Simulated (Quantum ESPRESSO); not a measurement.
# Grüneisen parameters and expansion of NaI (Fm-3m), part 3 of 8

Which modes of NaI drive its thermal expansion?

What experiment has found for this phase:
- volume expansion coefficient 135 1e-6/K near room temperature (given in “Descriptors for thermal expansion in solids”, 2017, arXiv:1701.03966)

Quantum ESPRESSO 7.5; DFT LDA, scalar-relativistic, plane waves, PseudoDojo norm-conserving pseudopotentials.

So far. Step 2 (A first coarse run): The start is under -1.6 GPa at this level and looks like an insulator or semiconductor on this mesh. Step 3 (Finding the static equilibrium): After the last step pw.x solved the final cell once more on a basis chosen for it, which moves the energy without moving the atoms.

## 4. Self-consistent run

A tight ground state at this cell gives the energy of this member; its pressure is the stress at this cutoff, which can carry an offset from the finite basis.

scf.in

```
&control
   calculation = 'scf'
   prefix = 'x'
   outdir = './tmp'
   pseudo_dir = './pseudo'
   tprnfor = .true.
   tstress = .true.
/
&system
   ibrav = 0
   nat = 2
   ntyp = 2
   ecutwfc = 88.0
   occupations = 'fixed'
   nbnd = 10
/
&electrons
   conv_thr = 1.0d-12
   mixing_beta = 0.7
   electron_maxstep = 100
/
ATOMIC_SPECIES
 Na     22.9898  Na.upf
 I     126.9045  I.upf
CELL_PARAMETERS angstrom
     0.000000000    3.131330224    3.131330224
     3.131330224    0.000000000    3.131330224
     3.131330224    3.131330224    0.000000000
ATOMIC_POSITIONS crystal
 Na     0.000000000   0.000000000   0.000000000
 I      0.500000000   0.500000000   0.500000000
K_POINTS automatic
 6 6 6 0 0 0
```

Command:

```bash
OMP_NUM_THREADS=1 mpirun -n 4 pw.x -nk 4 -in scf.in > scf.out
```

Output:

```text
[banner, memory and clock lines left out]
Program PWSCF v.7.5

     Message from routine setup:
     using ibrav=0 with symmetry is DISCOURAGED, use correct ibrav instead

     G-vector sticks info

     bravais-lattice index     =            0
     lattice parameter (alat)  =       8.3684  a.u.
     unit-cell volume          =     414.3938 (a.u.)^3
     number of atoms/cell      =            2
     number of atomic types    =            2
     number of electrons       =        16.00
     number of Kohn-Sham states=           10
     kinetic-energy cutoff     =      88.0000  Ry
     charge density cutoff     =     352.0000  Ry
     scf convergence threshold =      1.0E-12
     mixing beta               =       0.7000
     number of iterations used =            8  plain     mixing
     Exchange-correlation= SLA  PW   NOGX NOGC
                           (   1   4   0   0   0   0   0)

     celldm(1)=   8.368406  celldm(2)=   0.000000  celldm(3)=   0.000000
     celldm(4)=   0.000000  celldm(5)=   0.000000  celldm(6)=   0.000000

     crystal axes: (cart. coord. in units of alat)
               a(1) = (   0.000000   0.707107   0.707107 )
               a(2) = (   0.707107   0.000000   0.707107 )
               a(3) = (   0.707107   0.707107   0.000000 )

     reciprocal axes: (cart. coord. in units 2 pi/alat)
               b(1) = ( -0.707107  0.707107  0.707107 )
               b(2) = (  0.707107 -0.707107  0.707107 )
               b(3) = (  0.707107  0.707107 -0.707107 )

     PseudoPot. # 1 for Na read from file:
     ./pseudo/Na.upf
     Pseudo is Norm-conserving, Zval =  9.0
     Using radial grid of 1968 points,  4 beta functions with:
                l(1) =   0
                l(2) =   0
                l(3) =   1
                l(4) =   1

     PseudoPot. # 2 for I  read from file:
     ./pseudo/I.upf
     Pseudo is Norm-conserving + core correction, Zval =  7.0
     Using radial grid of 1182 points,  6 beta functions with:
                l(1) =   0
                l(2) =   0
                l(3) =   1
                l(4) =   1
                l(5) =   2
                l(6) =   2

     atomic species   valence    mass     pseudopotential
     Na                9.00    22.98980     Na( 1.00)
     I                 7.00   126.90450     I ( 1.00)

     48 Sym. Ops., with inversion, found

   Cartesian axes

     site n.     atom                  positions (alat units)
         1        Na     tau(   1) = (   0.0000000   0.0000000   0.0000000  )
         2        I      tau(   2) = (   0.7071068   0.7071068   0.7071068  )

     number of k points=    16
                       cart. coord. in units 2pi/alat
        k(    1) = (   0.0000000   0.0000000   0.0000000), wk =   0.0092593
        k(    2) = (   0.1178511   0.1178511  -0.1178511), wk =   0.0740741
        k(    3) = (   0.2357023   0.2357023  -0.2357023), wk =   0.0740741
        k(    4) = (  -0.3535534  -0.3535534   0.3535534), wk =   0.0370370
        k(    5) = (   0.2357023   0.0000000  -0.0000000), wk =   0.0555556
        k(    6) = (   0.3535534   0.1178511  -0.1178511), wk =   0.2222222
        k(    7) = (  -0.2357023  -0.4714045   0.4714045), wk =   0.2222222
        k(    8) = (  -0.1178511  -0.3535534   0.3535534), wk =   0.2222222
        k(    9) = (   0.0000000  -0.2357023   0.2357023), wk =   0.1111111
        k(   10) = (   0.4714045   0.0000000  -0.0000000), wk =   0.0555556
        k(   11) = (  -0.1178511  -0.5892557   0.5892557), wk =   0.2222222
        k(   12) = (  -0.0000000  -0.4714045   0.4714045), wk =   0.1111111
        k(   13) = (  -0.7071068   0.0000000   0.0000000), wk =   0.0277778
        k(   14) = (  -0.2357023  -0.4714045   0.7071068), wk =   0.2222222
        k(   15) = (  -0.1178511  -0.3535534   0.5892557), wk =   0.2222222
        k(   16) = (  -0.7071068   0.2357023   0.0000000), wk =   0.1111111

     Dense  grid:    45911 G-vectors     FFT dimensions: (  50,  50,  50)

     Initial potential from superposition of free atoms

     starting charge      15.9944, renormalised to      16.0000
     Starting wfcs are    9 randomized atomic wfcs +    1 random wfcs

     per-process dynamical memory:    34.0 Mb

     Self-consistent Calculation

     iteration #  1     ecut=    88.00 Ry     beta= 0.70
     Davidson diagonalization with overlap
     ethr =  1.00E-02,  avg # of iterations =  4.8

     Threshold (ethr) on eigenvalues was too large:
     Diagonalizing with lowered threshold

     Davidson diagonalization with overlap
     ethr =  9.20E-05,  avg # of iterations =  4.1

     total energy              =    -117.44232244 Ry
     estimated scf accuracy    <       0.01395798 Ry

     iteration #  2     ecut=    88.00 Ry     beta= 0.70
     Davidson diagonalization with overlap
     ethr =  8.72E-05,  avg # of iterations =  2.2

     total energy              =    -117.44528542 Ry
     estimated scf accuracy    <       0.00124528 Ry

     iteration #  3     ecut=    88.00 Ry     beta= 0.70
     Davidson diagonalization with overlap
     ethr =  7.78E-06,  avg # of iterations =  2.1

     total energy              =    -117.44547867 Ry
     estimated scf accuracy    <       0.00005381 Ry

     iteration #  4     ecut=    88.00 Ry     beta= 0.70
     Davidson diagonalization with overlap
     ethr =  3.36E-07,  avg # of iterations =  3.1

     total energy              =    -117.44548150 Ry
     estimated scf accuracy    <       0.00000161 Ry

     iteration #  5     ecut=    88.00 Ry     beta= 0.70
     Davidson diagonalization with overlap
     ethr =  1.00E-08,  avg # of iterations =  2.0

     total energy              =    -117.44548169 Ry
     estimated scf accuracy    <       0.00000015 Ry

     iteration #  6     ecut=    88.00 Ry     beta= 0.70
     Davidson diagonalization with overlap
     ethr =  9.14E-10,  avg # of iterations =  2.0

     total energy              =    -117.44548174 Ry
     estimated scf accuracy    <       0.00000004 Ry

     iteration #  7     ecut=    88.00 Ry     beta= 0.70
     Davidson diagonalization with overlap
     ethr =  2.73E-10,  avg # of iterations =  2.0

     total energy              =    -117.44548175 Ry
     estimated scf accuracy    <          4.5E-09 Ry

     iteration #  8     ecut=    88.00 Ry     beta= 0.70
     Davidson diagonalization with overlap
     ethr =  2.84E-11,  avg # of iterations =  2.0

     total energy              =    -117.44548175 Ry
     estimated scf accuracy    <          1.7E-11 Ry

     iteration #  9     ecut=    88.00 Ry     beta= 0.70
     Davidson diagonalization with overlap
     ethr =  1.09E-13,  avg # of iterations =  3.5

     total energy              =    -117.44548175 Ry
     estimated scf accuracy    <          1.7E-11 Ry

     iteration # 10     ecut=    88.00 Ry     beta= 0.70
     Davidson diagonalization with overlap
     ethr =  1.09E-13,  avg # of iterations =  2.0

     End of self-consistent calculation

          k = 0.0000 0.0000 0.0000 (  5817 PWs)   bands (ev):

   -47.4583 -19.9658 -19.9658 -19.9658  -9.0325   2.3749   2.3749   2.3749
     5.9861  10.2188

          k = 0.1179 0.1179-0.1179 (  5805 PWs)   bands (ev):

   -47.4583 -19.9681 -19.9659 -19.9659  -8.9354   1.4777   2.2798   2.2798
     6.8777   9.7441

          k = 0.2357 0.2357-0.2357 (  5762 PWs)   bands (ev):

   -47.4582 -19.9728 -19.9662 -19.9662  -8.7266   0.2545   2.1045   2.1045
     7.3521  10.0412

          k =-0.3536-0.3536 0.3536 (  5720 PWs)   bands (ev):

   -47.4582 -19.9751 -19.9663 -19.9663  -8.6136  -0.2426   2.0232   2.0232
     7.2675   9.7688

          k = 0.2357 0.0000-0.0000 (  5810 PWs)   bands (ev):

   -47.4583 -19.9678 -19.9665 -19.9665  -8.9052   1.4851   2.1106   2.1106
     7.2255   9.0963

          k = 0.3536 0.1179-0.1179 (  5793 PWs)   bands (ev):

   -47.4582 -19.9711 -19.9670 -19.9668  -8.7372   0.5973   1.8582   1.9112
     7.8861   9.0860

          k =-0.2357-0.4714 0.4714 (  5768 PWs)   bands (ev):

   -47.4581 -19.9739 -19.9675 -19.9669  -8.5903  -0.0110   1.5420   1.8683
     7.9069   9.0658

          k =-0.1179-0.3536 0.3536 (  5768 PWs)   bands (ev):

   -47.4582 -19.9732 -19.9680 -19.9663  -8.6255   0.1341   1.4533   2.0163
     8.1261   9.2164

          k = 0.0000-0.2357 0.2357 (  5793 PWs)   bands (ev):

   -47.4582 -19.9703 -19.9673 -19.9659  -8.8021   0.8439   1.7816   2.2271
     7.8506   9.3904

          k = 0.4714 0.0000-0.0000 (  5766 PWs)   bands (ev):

   -47.4582 -19.9712 -19.9679 -19.9679  -8.6464   0.4435   1.6637   1.6637
     7.3629   7.9772

          k =-0.1179-0.5893 0.5893 (  5766 PWs)   bands (ev):

   -47.4581 -19.9722 -19.9691 -19.9681  -8.5412   0.2331   1.1888   1.5934
     7.2833   8.3484

          k =-0.0000-0.4714 0.4714 (  5784 PWs)   bands (ev):

   -47.4581 -19.9717 -19.9707 -19.9673  -8.5308   0.4730   0.6104   1.7551
     7.7927   9.6331

          k =-0.7071 0.0000 0.0000 (  5738 PWs)   bands (ev):

   -47.4581 -19.9727 -19.9686 -19.9686  -8.5152   0.0795   1.4697   1.4697
     6.7114   7.5864

          k =-0.2357-0.4714 0.7071 (  5753 PWs)   bands (ev):

   -47.4581 -19.9721 -19.9688 -19.9672  -8.6017   0.3449   1.2476   1.7429
     8.3309   8.9711

          k =-0.1179-0.3536 0.5893 (  5776 PWs)   bands (ev):

   -47.4581 -19.9723 -19.9696 -19.9677  -8.5308   0.2941   0.9380   1.5749
     8.3929   8.9732

          k =-0.7071 0.2357 0.0000 (  5786 PWs)   bands (ev):

   -47.4581 -19.9716 -19.9696 -19.9689  -8.5055   0.3504   1.0221   1.2834
     7.6982   8.7013

     highest occupied, lowest unoccupied level (ev):     2.3749    5.9861

!    total energy              =    -117.44548175 Ry
     estimated scf accuracy    <          5.0E-15 Ry

     The total energy is the sum of the following terms:
     one-electron contribution =     -75.74999757 Ry
     hartree contribution      =      41.63470359 Ry
     xc contribution           =     -21.36515241 Ry
     ewald contribution        =     -61.96503536 Ry

     convergence has been achieved in  10 iterations

     Forces acting on atoms (cartesian axes, Ry/au):

     atom    1 type  1   force =    -0.00000000   -0.00000000    0.00000000
     atom    2 type  2   force =    -0.00000000   -0.00000000    0.00000000

     Total force =     0.000000     Total SCF correction =     0.000000

     Computing stress (Cartesian axis) and pressure

          total   stress  (Ry/bohr**3)                   (kbar)     P=        0.01
   0.00000006  -0.00000000  -0.00000000            0.01       -0.00       -0.00
  -0.00000000   0.00000006  -0.00000000           -0.00        0.01       -0.00
  -0.00000000  -0.00000000   0.00000006           -0.00       -0.00        0.01

     XML data file, charge density, pseudopotentials, collected wavefunctions
```

Wall time 3.6 s (4 MPI ranks of Intel Xeon 6975P-C (Granite Rapids), shared host).

On a basis chosen for the relaxed cell the pressure is 0.001 GPa, small enough for phonons.

(Part 3 of 8 ends here.)

[Logs are printed without paths, hosts, clocks, repeated set-up lines and the standing remarks that a program may print on its own settings, such as how far it seeks lower states.]

[Hosts, paths, dates, database ids (printed as entryN), source tags and the programs' standing remarks are cut or masked in the printed files.]

[A step with changed settings may run another functional than the one named; its input shows which.]

[Of the runs on displaced cells, only some may be shown.]
